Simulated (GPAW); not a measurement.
# Optical response of TaN

Aim: the dielectric function of TaN, and the optical constants that follow from it.

Main program and level: GPAW 26.7.0; DFT, PBE, plane-wave PAW (GPAW data sets), scalar-relativistic, RPA, optical limit.

This is a report of a sequence of runs, with most program output left out.

## 1. The structure

The structure is hexagonal, space group P6/mmm (No. 191). The conventional cell has a = 5.191 Å, b = 5.191 Å, c = 2.908 Å, α = 90.00°, β = 90.00°, γ = 120.00°. Ta has 6 N at 2.09 Å nearest. Nearest to Ta lie 6 N at 2.60 Å. N has 6 Ta at 2.09 to 2.60 Å nearest. Farther neighbours and most contacts between anions are not listed.

## 2. Ground state

First the ground state: is it a metal or has it a gap?

This step: DFT, PBE, plane-wave PAW (GPAW data sets), scalar-relativistic, ground state (GPAW 26.7.0).

File gs.py:

```python
from ase import Atoms
from ase.dft.bandgap import bandgap
from gpaw import GPAW, PW, FermiDirac

atoms = Atoms(['Ta', 'Ta', 'Ta', 'N', 'N', 'N'],
              cell=[[5.190999999974, 0.000000000000, 0.000000000000],
                    [-2.595499999987, 4.495537871022, 0.000000000000],
                    [0.000000000000, 0.000000000000, 2.908000000000]],
              scaled_positions=[[0.666666666667, 0.333333333333, 0.500000000000],
                                [0.333333333333, 0.666666666667, 0.500000000000],
                                [0.000000000000, 0.000000000000, 0.000000000000],
                                [0.000000000000, 0.500000000000, 0.000000000000],
                                [0.500000000000, 0.500000000000, 0.000000000000],
                                [0.500000000000, 0.000000000000, 0.000000000000]],
              pbc=[True, True, True])
atoms.calc = GPAW(mode=PW(500), xc='PBE', kpts={'size': (5, 5, 8), 'gamma': True},
                  occupations=FermiDirac(0.05), maxiter=150, txt='gs.txt')
print('energy (eV)', atoms.get_potential_energy())
print('Fermi level (eV)', atoms.calc.get_fermi_level())
print('valence electrons', atoms.calc.get_number_of_electrons())
print('gap (eV)', bandgap(atoms.calc, output=None)[0])
print('direct gap (eV)', bandgap(atoms.calc, direct=True, output=None)[0])
atoms.calc.write('gs.gpw')
```

On the command line:

```sh
$ OMP_NUM_THREADS=1 python gs.py
```

Run time: 24 s. Hardware: 1 thread of Intel Xeon Platinum 8559C (Emerald Rapids), shared host; peak memory 0.19 GiB.

Read-outs, printed or worked out from the files:

```
energy       : -57.3748 eV
Fermi energy : 13.90 eV
electrons    : 54
```

There are states at the Fermi level within the smearing, so the occupations stay smeared and the carriers get a Drude term.

## 3. Bands for the response

The response needs many more empty bands than the density does.

This step: DFT, PBE, plane-wave PAW (GPAW data sets), scalar-relativistic, bands at fixed density (GPAW 26.7.0).

File nscf.py:

```python
from ase.dft.bandgap import bandgap
from gpaw import GPAW, FermiDirac

calc = GPAW('gs.gpw').fixed_density(kpts={'size': (12, 12, 12), 'gamma': True}, nbands=57, convergence={'bands': 51},
                                    occupations=FermiDirac(0.05), txt='nscf.txt')
print('gap (eV)', bandgap(calc, output=None)[0])
print('direct gap (eV)', bandgap(calc, direct=True, output=None)[0])
print('top band over the Fermi level (eV)', min(calc.get_eigenvalues(kpt=k)[50] for k in range(len(calc.get_ibz_k_points()))) - calc.get_fermi_level())
calc.write('full.gpw', mode='all')
```

On the command line:

```sh
$ OMP_NUM_THREADS=1 python nscf.py
```

Elapsed: 2.9 min, on 1 thread; peak memory 0.45 GiB.

## 4. Dielectric function, RPA

Local fields let the induced charge screen the field inside the cell, which as a rule lowers ε, most along directions where the density is uneven.

This step: DFT, PBE, plane-wave PAW (GPAW data sets), scalar-relativistic, RPA, optical limit (GPAW 26.7.0).

File df.py:

```python
from gpaw.response.df import DielectricFunction

df = DielectricFunction('full.gpw', frequencies={'type': 'nonlinear', 'domega0': 0.03, 'omega2': 8},
                        ecut=50,
                        eta=0.2,
                        nbands=51,
                        rate=0.05,
                        txt='df.txt')
for direction in ['x', 'z']:
    df.get_dielectric_function(xc='RPA', direction=direction, filename=f'df_{direction}.csv')
```

On the command line:

```sh
$ OMP_NUM_THREADS=1 python df.py
```

Run time: 41 s. Hardware: 1 thread; peak memory 0.33 GiB.

Some rows of df_x.csv (energy; Re and Im without local fields; Re and Im with them):

```text
0.000000, 3711.737057, -0.000000, 3711.610800, -0.000000
0.460735, -11.677997, 31.901191, -11.851526, 31.969483
0.943989, 9.089316, 21.166429, 8.692032, 20.855675
1.451455, 3.656481, 15.446111, 3.664423, 15.418960
1.984998, 8.895874, 12.023119, 8.763262, 11.856802
2.546682, 7.386706, 14.011890, 7.463441, 13.918748
3.138794, 3.425603, 13.182466, 3.608067, 13.145035
3.763875, 2.992464, 9.726280, 2.908553, 9.870372
4.424758, 3.465186, 9.688080, 3.329956, 9.618222
5.124608, 1.301639, 9.587865, 1.442841, 9.541588
5.866977, 0.405430, 7.627524, 0.338822, 7.873190
6.655862, 0.939138, 6.753640, 0.607209, 6.803867
7.495775, -0.003689, 6.557761, -0.054144, 6.426816
8.391833, 0.440219, 5.744642, 0.348330, 5.670520
9.349861, -0.553963, 6.665679, -0.605185, 6.474644
10.376517, -2.435777, 5.185494, -2.350962, 5.225711
11.479449, -2.795164, 3.038138, -2.828809, 3.139894
12.667487, -1.770319, 1.749185, -1.859198, 1.758314
13.950874, -1.118741, 1.017530, -1.201089, 1.028767
```

The Im ε has structure finer than the step of the table below, so its rows give means over 0.5 eV, whole bins alone (the curve runs from 0.305 to 14.8 eV). Peaks (eV: height): E ∥ x 2.66: 14.1; E ∥ z 0.72: 36.5, 4.42: 14.7.

Sum at mesh points, not converged in k. Im ε against photon energy; means over each step:

| photon energy (eV) | E ∥ x | E ∥ z |
| --- | --- | --- |
| 1.0 | 21.2 | 32.5 |
| 1.5 | 14.8 | 30.4 |
| 2.0 | 11.9 | 18.7 |
| 2.5 | 13.7 | 11.7 |
| 3.0 | 13.4 | 9.49 |
| 3.5 | 11.0 | 10.3 |
| 4.0 | 9.62 | 11.9 |
| 4.5 | 9.72 | 14.0 |
| 5.0 | 9.65 | 10.4 |
| 5.5 | 8.75 | 8.15 |
| 6.0 | 7.62 | 7.64 |
| 6.5 | 6.95 | 8.07 |
| 7.0 | 6.89 | 7.19 |
| 7.5 | 6.46 | 7.73 |
| 8.0 | 5.88 | 7.75 |
| 8.5 | 5.87 | 6.56 |
| 9.0 | 6.30 | 5.12 |
| 9.5 | 6.47 | 4.91 |
| 10.0 | 5.81 | 5.15 |
| 10.5 | 4.99 | 4.32 |
| 11.0 | 4.03 | 4.37 |
| 11.5 | 3.10 | 4.99 |
| 12.0 | 2.27 | 4.21 |
| 12.5 | 1.85 | 2.94 |
| 13.0 | 1.61 | 2.48 |
| 13.5 | 1.30 | 1.77 |
| 14.0 | 1.02 | 1.49 |
| 14.5 | 0.897 | 1.50 |

Values under 1 per cm are given as 1; sum at mesh points, not converged in k. Table of absorption coefficient by photon energy:

| photon energy (eV) | E ∥ x (1/cm) | E ∥ z (1/cm) |
| --- | --- | --- |
| 0.492 | 2.2e5 | 1.4e5 |
| 1.010 | 2.7e5 | 3.1e5 |
| 1.486 | 3.6e5 | 5.4e5 |
| 1.985 | 3.5e5 | 6.5e5 |
| 2.508 | 5.1e5 | 5.8e5 |
| 3.018 | 6.8e5 | 5.2e5 |
| 3.510 | 7.3e5 | 6.0e5 |
| 3.980 | 7.5e5 | 7.6e5 |
| 4.516 | 8.6e5 | 1.2e6 |
| 4.981 | 1.0e6 | 1.2e6 |
| 5.515 | 1.1e6 | 1.1e6 |
| 6.021 | 1.1e6 | 1.1e6 |
| 6.494 | 1.2e6 | 1.3e6 |
| 6.985 | 1.3e6 | 1.3e6 |
| 7.496 | 1.4e6 | 1.4e6 |
| 8.026 | 1.4e6 | 1.7e6 |
| 8.516 | 1.4e6 | 1.8e6 |
| 9.023 | 1.6e6 | 1.7e6 |
| 9.483 | 1.8e6 | 1.6e6 |
| 10.026 | 2.1e6 | 1.9e6 |
| 10.519 | 2.2e6 | 1.8e6 |
| 11.029 | 2.2e6 | 1.8e6 |
| 11.479 | 2.2e6 | 2.2e6 |
| 12.023 | 2.1e6 | 2.4e6 |
| 12.504 | 1.9e6 | 2.3e6 |
| 13.000 | 1.9e6 | 2.2e6 |
| 13.512 | 1.8e6 | 2.1e6 |
| 14.040 | 1.6e6 | 1.8e6 |
| 14.493 | 1.5e6 | 1.7e6 |

The reflectivity at normal incidence has structure finer than the step of the table below, so its rows give means over 0.5 eV, whole bins alone (the curve runs from 0.305 to 14.8 eV). Peaks (eV: height): E ∥ x 3.10: 42.8, 11.94: 53.3; E ∥ z 0.72: 58.7, 4.70: 46.7, 6.71: 37.9, 8.70: 42.8, 10.10: 39.5, 13.43: 53.5.

Sum at mesh points, not converged in k. Table of reflectivity at normal incidence by photon energy; means over each step:

| photon energy (eV) | E ∥ x (%) | E ∥ z (%) |
| --- | --- | --- |
| 1.0 | 50.6 | 56.9 |
| 1.5 | 44.3 | 58.2 |
| 2.0 | 39.4 | 53.8 |
| 2.5 | 41.9 | 43.0 |
| 3.0 | 42.6 | 35.8 |
| 3.5 | 39.7 | 36.7 |
| 4.0 | 36.7 | 39.6 |
| 4.5 | 37.0 | 45.4 |
| 5.0 | 38.3 | 44.5 |
| 5.5 | 38.0 | 38.1 |
| 6.0 | 36.5 | 35.6 |
| 6.5 | 34.5 | 36.7 |
| 7.0 | 34.3 | 35.8 |
| 7.5 | 35.0 | 36.0 |
| 8.0 | 33.4 | 41.2 |
| 8.5 | 32.2 | 41.9 |
| 9.0 | 34.7 | 40.3 |
| 9.5 | 38.5 | 34.6 |
| 10.0 | 42.6 | 38.3 |
| 10.5 | 45.3 | 37.0 |
| 11.0 | 48.6 | 33.9 |
| 11.5 | 51.6 | 39.3 |
| 12.0 | 52.9 | 46.7 |
| 12.5 | 51.0 | 50.1 |
| 13.0 | 49.3 | 49.4 |
| 13.5 | 50.7 | 52.2 |
| 14.0 | 48.8 | 45.8 |
| 14.5 | 44.1 | 37.5 |

Sum at mesh points, not converged in k. Table of Im ε, E ∥ x by photon energy; read off at these points:

| photon energy (eV) | without local fields | with local fields |
| --- | --- | --- |
| 0.50 | 29.7 | 29.7 |
| 1.00 | 21.7 | 21.3 |
| 1.50 | 14.4 | 14.4 |
| 2.00 | 12.1 | 11.9 |
| 2.50 | 13.9 | 13.8 |
| 2.66 | 14.1 | 14.1 |
| 3.00 | 13.7 | 13.6 |
| 3.50 | 10.7 | 10.9 |
| 4.00 | 9.56 | 9.63 |
| 4.50 | 9.86 | 9.77 |
| 5.00 | 9.88 | 9.77 |
| 5.50 | 8.58 | 8.75 |
| 6.00 | 7.30 | 7.53 |
| 6.50 | 6.81 | 6.93 |
| 7.00 | 7.10 | 6.95 |
| 7.50 | 6.55 | 6.42 |
| 8.00 | 5.98 | 5.87 |
| 8.50 | 5.94 | 5.84 |
| 9.00 | 6.39 | 6.29 |
| 9.50 | 6.70 | 6.49 |
| 10.00 | 5.82 | 5.78 |
| 10.50 | 4.98 | 5.03 |
| 11.00 | 3.94 | 4.03 |
| 11.50 | 3.00 | 3.10 |
| 12.00 | 2.20 | 2.25 |
| 12.50 | 1.82 | 1.84 |
| 13.00 | 1.61 | 1.61 |
| 13.50 | 1.29 | 1.30 |
| 14.00 | 1.000 | 1.01 |
| 14.50 | 0.886 | 0.905 |

Sum at mesh points, not converged in k. The loss function −Im 1/ε at q → 0 by energy loss; read off at these points:

| energy loss (eV) | E ∥ x | E ∥ z |
| --- | --- | --- |
| 0.5 | 0.0316 | 0.0287 |
| 1.0 | 0.0400 | 0.0251 |
| 1.5 | 0.0647 | 0.0316 |
| 2.0 | 0.0543 | 0.0546 |
| 2.5 | 0.0552 | 0.0870 |
| 3.0 | 0.0659 | 0.0900 |
| 3.5 | 0.0863 | 0.0706 |
| 4.0 | 0.0937 | 0.0684 |
| 4.5 | 0.0923 | 0.0675 |
| 5.0 | 0.0986 | 0.0956 |
| 5.5 | 0.113 | 0.123 |
| 6.0 | 0.132 | 0.131 |
| 6.5 | 0.143 | 0.120 |
| 7.0 | 0.142 | 0.142 |
| 7.5 | 0.156 | 0.126 |
| 8.0 | 0.170 | 0.125 |
| 8.5 | 0.170 | 0.142 |
| 9.0 | 0.159 | 0.176 |
| 9.5 | 0.151 | 0.203 |
| 10.0 | 0.154 | 0.177 |
| 10.5 | 0.159 | 0.215 |
| 11.0 | 0.166 | 0.225 |
| 11.5 | 0.176 | 0.179 |
| 12.0 | 0.203 | 0.169 |
| 12.5 | 0.251 | 0.194 |
| 13.0 | 0.295 | 0.223 |
| 13.5 | 0.321 | 0.245 |
| 14.0 | 0.426 | 0.356 |
| 14.5 | 0.570 | 0.468 |

Optical constants at common wavelengths, from n + ik = √ε:

| wavelength (nm) | n x | k x | R (%) x | 1/α x | n z | k z | R (%) z | 1/α z |
| --- | --- | --- | --- | --- | --- | --- | --- | --- |
| 1064 | 3.81 | 2.813 | 50.9 | 30 nm | 5.10 | 3.270 | 57.4 | 26 nm |
| 800 | 3.03 | 2.225 | 42.8 | 29 nm | 4.15 | 3.634 | 58.2 | 18 nm |
| 532 | 3.47 | 1.907 | 41.2 | 22 nm | 2.57 | 2.574 | 46.9 | 16 nm |
| 450 | 3.25 | 2.143 | 42.6 | 17 nm | 2.56 | 1.974 | 38.2 | 18 nm |
| 308 | 2.58 | 1.863 | 36.6 | 13 nm | 3.09 | 1.919 | 39.4 | 13 nm |
| 248 | 2.44 | 2.005 | 38.4 | 9.8 nm | 2.17 | 2.392 | 45.0 | 8.3 nm |
| 193 | 1.95 | 1.805 | 34.8 | 8.5 nm | 2.16 | 1.895 | 36.4 | 8.1 nm |

In reflection the computed colour is light grey: x = 0.324, y = 0.340, luminous reflectivity 45 %.

## 5. What came out

What this shows: At this level (PBE, RPA) TaN is a metal. The mesh is too coarse to trust the carriers' weight, the reflectivity or the colour to better than tens of per cent. In reflection the computed colour is light grey: x = 0.324, y = 0.340, luminous reflectivity 45 %. The carriers' damping of 0.05 eV is typed, not computed; it shapes the response at the lowest energies. Spin-orbit coupling is left out although heavy atoms are present. The curves end at 15 eV, about where the summed bands run out. In this version of GPAW the matrix elements of the optical limit are incomplete, which can lower ε − 1 by up to a tenth where first-row anions or d states rule, and shift it by more in d metals. GPAW's carrier term has the form −ωp²/(ω + i·rate)², which damps like twice the rate and fails at low energy, so the curves leave the lowest energies out. The sum runs over mesh points 0.18 Å⁻¹ apart with no interpolation, so peaks are partly noise of the mesh, and the Drude plasma energy, a sum over the Fermi surface, isn't converged.

[Machine, clock and banner lines and Python warnings are left out of the logs.]

[Logs are printed without paths, hosts, clocks, repeated set-up lines and the standing remarks that a program may print on its own settings, such as how far it seeks lower states.]

[Hosts, paths, dates, database ids (printed as entryN), source tags and the programs' standing remarks are cut or masked in the printed files.]
